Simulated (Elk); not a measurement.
# GdIn3: which magnetic order is lowest

A self-consistent run ends on one state, which hangs on the start. Several orders of GdIn3 are started in Elk and their energies compared.

Method: PBE with U = 6.00 eV on Gd f; all-electron APW+lo, Dirac cores, scalar-relativistic bands, in Elk 11.2.3 (patched build).

**1. The structure**

The structure is cubic, space group Pm-3m (No. 221). Conventional cell: a = 4.639 Å, b = 4.639 Å, c = 4.639 Å, α = 90.00°, β = 90.00°, γ = 90.00°. Nearest to Gd lie 12 In at 3.28 Å. Nearest to In lie 8 In at 3.28 Å and 4 Gd at 3.28 Å. Farther neighbours are not listed.

The cell comes from a database of computed structures and need not be the stable phase.

**2. Start 1: ferro +**

Parallel moments need no larger cell; this start tests for a ferromagnetic state only. A Hubbard term is added for the open shell, at a value in common use.

The last three numbers of an atom's line are a seed field in its sphere. It points against the wanted moment and shrinks by the factor reducebf each loop.

elk.in reads:

```
tasks
  0

xctype
  20

rgkmax
  7.0

nempty
  8

swidth
  0.001837

reducebf
  0.6

epsengy
  1e-05

maxscl
  100

lmaxi
  3

lmaxo
  10

lmaxapw
  10

spinpol
  .true.

sppath
  './'

avec
  8.76708250925 0.00000000000 0.00000000000
  0.00000000000 8.76708250925 0.00000000000
  0.00000000000 0.00000000000 8.76708250925

atoms
  2
  'Gd.in'
  1
  0.0000000000 0.0000000000 0.0000000000   0.000000 0.000000 -0.500000
  'In.in'
  3
  0.5000000000 0.0000000000 0.5000000000   0.000000 0.000000 0.000000
  0.0000000000 0.5000000000 0.5000000000   0.000000 0.000000 0.000000
  0.5000000000 0.5000000000 0.0000000000   0.000000 0.000000 0.000000

ngridk
  8 8 8

dft+u
  1 1
  1 3 0.220496 0.000000
```

On the command line:

```sh
OMP_NUM_THREADS=16 elk
```

Numbers of over 12 decimals in the logs are rounded to 6 here.

What it wrote:

```text
Warning(init1): few empty states an atom for a second variation :    8.000000000
 they are its basis, with spin, DFT+U, afieldc (12 by default), in Hartree-Fock and RDMFT; 30 and more for pressures
Warning(linengy): could not find 1 linearisation energies in s.c. loop 11
Warning(linengy): could not find 1 linearisation energies in s.c. loop 12
Warning(linengy): could not find 1 linearisation energies in s.c. loop 37
Warning(rhonorm): total charge density incorrect for s.c. loop 37
 Calculated :    204.9982704
 Required   :    211.0000000
Warning(gndstate): core states of species 2 leak from the muffin-tin :   0.1286342671E-03

--- INFO.OUT ---
┌─────────────────────────┐
│ Elk code version 11.2.3 │
└─────────────────────────┘

All units are atomic (Hartree, Bohr, etc.)

┌─────────────────────────────────────────────────┐
│ Ground-state run starting from atomic densities │
└─────────────────────────────────────────────────┘

Lattice vectors :
   8.767082509       0.000000000       0.000000000
   0.000000000       8.767082509       0.000000000
   0.000000000       0.000000000       8.767082509

Reciprocal lattice vectors :
  0.7166791576       0.000000000       0.000000000
   0.000000000      0.7166791576       0.000000000
   0.000000000       0.000000000      0.7166791576

Unit cell volume      :    673.8531789
Brillouin zone volume :   0.3681072097

Muffin-tin inner radius fraction :   0.1000000000E-01

Nuclei treated as point charges

Species : 1 (Gd)
 parameters loaded from : Gd.in
 name : gadolinium
 nuclear charge    :   -64.00000000
 electronic charge :    64.00000000
 atomic mass :    286649.2145
 muffin-tin radius :    2.800000000
 number of radial points in muffin-tin :   1393
 inner part over the whole radius :   0.9992705866E-02
 number on inner part of muffin-tin    :    998
 approximate nuclear radius :   0.9600684756E-04
 number of mesh points to nuclear radius :    511
 atomic positions (lattice), magnetic fields (Cartesian) :
  1 :   0.00000000  0.00000000  0.00000000    0.00000000  0.00000000 -0.50000000

Species : 2 (In)
 parameters loaded from : In.in
 name : indium
 nuclear charge    :   -49.00000000
 electronic charge :    49.00000000
 atomic mass :    209300.4102
 muffin-tin radius :    2.600000000
 number of radial points in muffin-tin :   1193
 inner part over the whole radius :   0.9943151076E-02
 number on inner part of muffin-tin    :    850
 approximate nuclear radius :   0.8768807633E-04
 number of mesh points to nuclear radius :    427
 atomic positions (lattice), magnetic fields (Cartesian) :
  1 :   0.50000000  0.00000000  0.50000000    0.00000000  0.00000000  0.00000000
  2 :   0.00000000  0.50000000  0.50000000    0.00000000  0.00000000  0.00000000
  3 :   0.50000000  0.50000000  0.00000000    0.00000000  0.00000000  0.00000000

Total number of atoms per unit cell :    4
Total muffin-tin volume :    312.8188525
 ratio of muffin-tin to unit cell volume :   0.4642240510

Spin treatment :
 spin-polarised
 global magnetic field (Cartesian) :    0.000000000       0.000000000       0.000000000
 collinear magnetisation in z-direction

Number of Bravais lattice symmetries :   48
Number of crystal symmetries         :   48
Crystal has inversion symmetry
Real symmetric eigensolver will be used

k-point grid :      8     8     8
k-point offset :    0.000000000       0.000000000       0.000000000
k-point set is reduced with full crystal symmetry group
Total number of k-points :       35

Muffin-tin radius times maximum |G+k| :    7.000000000
 using average radius
Maximum |G+k| for APW functions       :    2.641509434
Maximum (1/2)|G+k|²                   :    3.488786045
Maximum |G| for potential and density :    12.00000000
Constant for pseudocharge density :    8
 order of it for each species :   15  15
 order of it for pair densities of each species (exact exchange by exxq0 0: 19) :   11   9
Radial integration step length :    1

G-vector grid sizes :     35    35    35
Number of G-vectors :    19597

Maximum angular momentum used for
 APW functions            :   10
 outer part of muffin-tin :   10
 inner part of muffin-tin :    3

Total nuclear charge    :   -211.0000000
Total core charge       :    136.0000000
Total valence charge    :    75.00000000
Total excess charge     :    0.000000000
Total electronic charge :    211.0000000

Effective Wigner radius, rₛ :   0.9135480725

Number of empty states         :     32
Total number of valence states :    140
Total number of core states    :    136

Third-order local-orbitals added for an l without core states : T
Total number of local-orbitals :     85

Exchange-correlation functional :     20     0     0
 Perdew-Burke-Ernzerhof, Phys. Rev. Lett. 77, 3865 (1996)
 gradient requirement :    1
 generalised gradient approximation (GGA)

DFT+U calculation
 fully localised limit (FLL)
 see Phys. Rev. B 52, R5467 (1995)
 species : 1 (Gd), l = 3, U =   0.22049600, J =   0.00000000

Smearing type :    3
 Fermi-Dirac
Smearing width :   0.1837000000E-02
Effective electronic temperature (K) :    580.0787206

Mixing type :    3
 Broyden mixing, J. Phys. A: Math. Gen. 17, L317 (1984)

Kohn-Sham potential initialised from atomic data

┌──────────────────────────────┐
│ Self-consistent loop started │
└──────────────────────────────┘

┌─────────────────┐
│ Loop number : 1 │
└─────────────────┘

Energies :
 Fermi                       :     0.118560
 sum of occupied eigenvalues :     -17586.487840784
 electron kinetic            :      30860.673407760
 core electron kinetic       :      30000.861203051
 Coulomb                     :     -59059.770462649
 Coulomb potential           :     -47422.170343667
 nuclear-nuclear             :     -2932.0560455613
 electron-nuclear            :     -64900.956700254
 Hartree                     :      8773.2422831670
 Madelung                    :     -35348.685290815
 xc potential                :     -1024.5213219970
 xc effective B-field        :    -0.435775
 external B-field            :      0.000000
 exchange                    :     -720.24433942703
 correlation                 :     -11.611230065109
 DFT+U                       :     0.790150
 electron entropic           :    -0.50426012941920E-02
 total energy                :     -28930.167517058
 (external B-field energy excluded from total)

Density of states at Fermi energy :    460.0672471
 (states/Hartree/unit cell)

Estimated indirect band gap :   0.4931370615E-03
 from k-point 13 to k-point 25
Estimated direct band gap   :   0.9983696086E-03
 at k-point 25

Charges :
 core                        :    136.0000000
 valence                     :    75.00000000
 interstitial                :    6.397795680
[...]
total calculated charge     :    210.9995881
 total charge                :    211.0000000
 error                       :   0.4119064560E-03

Moments :
 interstitial                :   0.1001227621
 muffin-tins
  species : 1 (Gd)
   atom 1                    :    5.767708774
  species : 2 (In)
   atom 1                    :  -0.1117978568E-01
   atom 2                    :  -0.1117978568E-01
   atom 3                    :  -0.1117978568E-01
 total in muffin-tins        :    5.734169417
 total moment                :    5.834292179

┌─────────────────┐
│ Loop number : 2 │
└─────────────────┘

Energies :
 Fermi                       :     0.148275
 sum of occupied eigenvalues :     -17586.605977326
 electron kinetic            :      30838.894224240
 core electron kinetic       :      30002.253653674
 Coulomb                     :     -59039.293919860
 Coulomb potential           :     -47463.731817138
 nuclear-nuclear             :     -2932.0560455613
 electron-nuclear            :     -64818.303775373
 Hartree                     :      8711.0659010746
 Madelung                    :     -35307.428011291
 xc potential                :     -961.18847546368
 xc effective B-field        :    -0.675934
 external B-field            :      0.000000
 exchange                    :     -718.65207657142
 correlation                 :     -11.582291545474
 DFT+U                       :     0.762770
 electron entropic           :    -0.57760951443693E-03
 total energy                :     -28929.871871245
 (external B-field energy excluded from total)

Density of states at Fermi energy :    53.31666616
 (states/Hartree/unit cell)

Estimated indirect band gap :   0.2044275535E-02
 from k-point 13 to k-point 18
Estimated direct band gap   :   0.3128011817E-02
 at k-point 11

Charges :
 core                        :    136.0000000
 valence                     :    75.00000000
 interstitial                :    7.000467862
 muffin-tins (core leakage)
  species : 1 (Gd)
   atom 1                    :    62.14964805     (  0.9950852615E-05)
  species : 2 (In)
   atom 1                    :    47.28329469     (  0.1340138104E-03)
   atom 2                    :    47.28329469     (  0.1340138104E-03)
   atom 3                    :    47.28329469     (  0.1340138104E-03)
 total in muffin-tins        :    203.9995321
 total calculated charge     :    210.9995888
 total charge                :    211.0000000
 error                       :   0.4112486484E-03

Moments :
 interstitial                :   0.7625611579E-01
 muffin-tins
  species : 1 (Gd)
   atom 1                    :    7.091079765
  species : 2 (In)
   atom 1                    :  -0.1789361155E-01
   atom 2                    :  -0.1789361155E-01
   atom 3                    :  -0.1789361155E-01
 total in muffin-tins        :    7.037398930
 total moment                :    7.113655046

RMS change in Kohn-Sham potential (target) :    2.086272023     (  0.1000000000E-05)
Absolute change in total energy (target)   :   0.2956458130     (  0.1000000000E-04)

[... loops 3 to 59 left out ...]

┌──────────────────┐
│ Loop number : 60 │
└──────────────────┘

Energies :
 Fermi                       :     0.254730
 sum of occupied eigenvalues :     -17570.858198333
 electron kinetic            :      30843.024259232
 core electron kinetic       :      30001.204331702
 Coulomb                     :     -59043.594257059
 Coulomb potential           :     -47460.038250417
 nuclear-nuclear             :     -2932.0560455613
 electron-nuclear            :     -64830.374353573
 Hartree                     :      8718.8361420744
 Madelung                    :     -35313.575131851
 xc potential                :     -953.15606657258
 xc effective B-field        :    -0.688140
 external B-field            :      0.000000
 exchange                    :     -718.96377023115
 correlation                 :     -11.582605429807
 DFT+U                       :     0.763890
 electron entropic           :    -0.47773824039531E-03
 total energy                :     -28930.352961123
 (external B-field energy excluded from total)

Density of states at Fermi energy :    43.33813728
 (states/Hartree/unit cell)

Estimated indirect band gap :   0.1839045788E-02
 from k-point 11 to k-point 11
Estimated direct band gap   :   0.1839045788E-02
 at k-point 11

Charges :
 core                        :    136.0000000
 valence                     :    75.00000000
 interstitial                :    6.839732351
 muffin-tins (core leakage)
  species : 1 (Gd)
   atom 1                    :    62.02377325     (  0.9607183280E-05)
  species : 2 (In)
   atom 1                    :    47.37883147     (  0.1286342672E-03)
   atom 2                    :    47.37883147     (  0.1286342672E-03)
   atom 3                    :    47.37883147     (  0.1286342672E-03)
 total in muffin-tins        :    204.1602676
 total calculated charge     :    210.9996052
 total charge                :    211.0000000
 error                       :   0.3948350181E-03

Moments :
 interstitial                :  -0.9957433634E-01
 muffin-tins
  species : 1 (Gd)
   atom 1                    :   -7.146315286
  species : 2 (In)
   atom 1                    :   0.1473102107E-01
   atom 2                    :   0.1473102107E-01
   atom 3                    :   0.1473102107E-01
 total in muffin-tins        :   -7.102122223
 total moment                :   -7.201696559

RMS change in Kohn-Sham potential (target) :   0.5228698721E-07 (  0.1000000000E-05)
Absolute change in total energy (target)   :   0.3272256436E-05 (  0.1000000000E-04)

Convergence targets achieved

┌──────────────────┐
│ Loop number : 61 │
└──────────────────┘

Energies :
 Fermi                       :     0.254730
 sum of occupied eigenvalues :     -17570.858200313
 electron kinetic            :      30843.024255356
 core electron kinetic       :      30001.204328789
 Coulomb                     :     -59043.594252120
 Coulomb potential           :     -47460.038247849
 nuclear-nuclear             :     -2932.0560455613
 electron-nuclear            :     -64830.374346682
 Hartree                     :      8718.8361401233
 Madelung                    :     -35313.575128196
 xc potential                :     -953.15606719262
 xc effective B-field        :    -0.688140
 external B-field            :      0.000000
 exchange                    :     -718.96377023516
 correlation                 :     -11.582605412530
 DFT+U                       :     0.763890
 electron entropic           :    -0.47773649376971E-03
 total energy                :     -28930.352960043
 (external B-field energy excluded from total)

Density of states at Fermi energy :    43.33791255
 (states/Hartree/unit cell)

Estimated indirect band gap :   0.1839183623E-02
 from k-point 11 to k-point 11
Estimated direct band gap   :   0.1839183623E-02
 at k-point 11

Charges :
 core                        :    136.0000000
 valence                     :    75.00000000
 interstitial                :    6.839732217
 muffin-tins (core leakage)
  species : 1 (Gd)
   atom 1                    :    62.02377324     (  0.9607182967E-05)
  species : 2 (In)
   atom 1                    :    47.37883151     (  0.1286342671E-03)
   atom 2                    :    47.37883151     (  0.1286342671E-03)
   atom 3                    :    47.37883151     (  0.1286342671E-03)
 total in muffin-tins        :    204.1602678
 total calculated charge     :    210.9996052
 total charge                :    211.0000000
 error                       :   0.3948350168E-03

Moments :
 interstitial                :  -0.9957574754E-01
 muffin-tins
  species : 1 (Gd)
   atom 1                    :   -7.146317456
  species : 2 (In)
   atom 1                    :   0.1473102234E-01
   atom 2                    :   0.1473102234E-01
   atom 3                    :   0.1473102234E-01
 total in muffin-tins        :   -7.102124389
 total moment                :   -7.201700137

┌──────────────────────────────┐
│ Self-consistent loop stopped │
└──────────────────────────────┘

Warning : core states of species 2 leak from the muffin-tin :   0.1286342671E-03

Wrote STATE.OUT
```

Run time: 14 min. Hardware: 16 threads of Arm Neoverse V2, shared host; peak memory 2.9 GiB; 2.3 h of CPU time.

Spin moment in the muffin-tin sphere by atom:

```
atom  spin moment in the muffin-tin sphere (μB)
 Gd1                                      -7.15
 In2                                       0.01
 In3                                       0.01
 In4                                       0.01
```

Numbers from this step:

```yaml
density_of_states_at_the_fermi_level: 1.593 states/eV/cell
moment_between_the_spheres: -0.09958 μB
magnetization: -7.202 μB
final_state: ferromagnetic
```

The seeded moments ended reversed as a whole, which leaves the pattern as it was.

After 61 cycles the largest moment stands at 7.15 μB.

(Continued in part 2 of 2.)

[Logs and program files are shortened in this print: banners, set-up blocks, solver, clock and traceback lines can be left out without a mark of their own.]

[Logs are printed without paths, hosts, clocks, repeated set-up lines and the standing remarks that a program may print on its own settings, such as how far it seeks lower states.]

[Hosts, paths, dates, database ids (printed as entryN), source tags and the programs' standing remarks are cut or masked in the printed files.]

[Where a cell is said to come from a database of computed structures, the database is the Materials Project.]
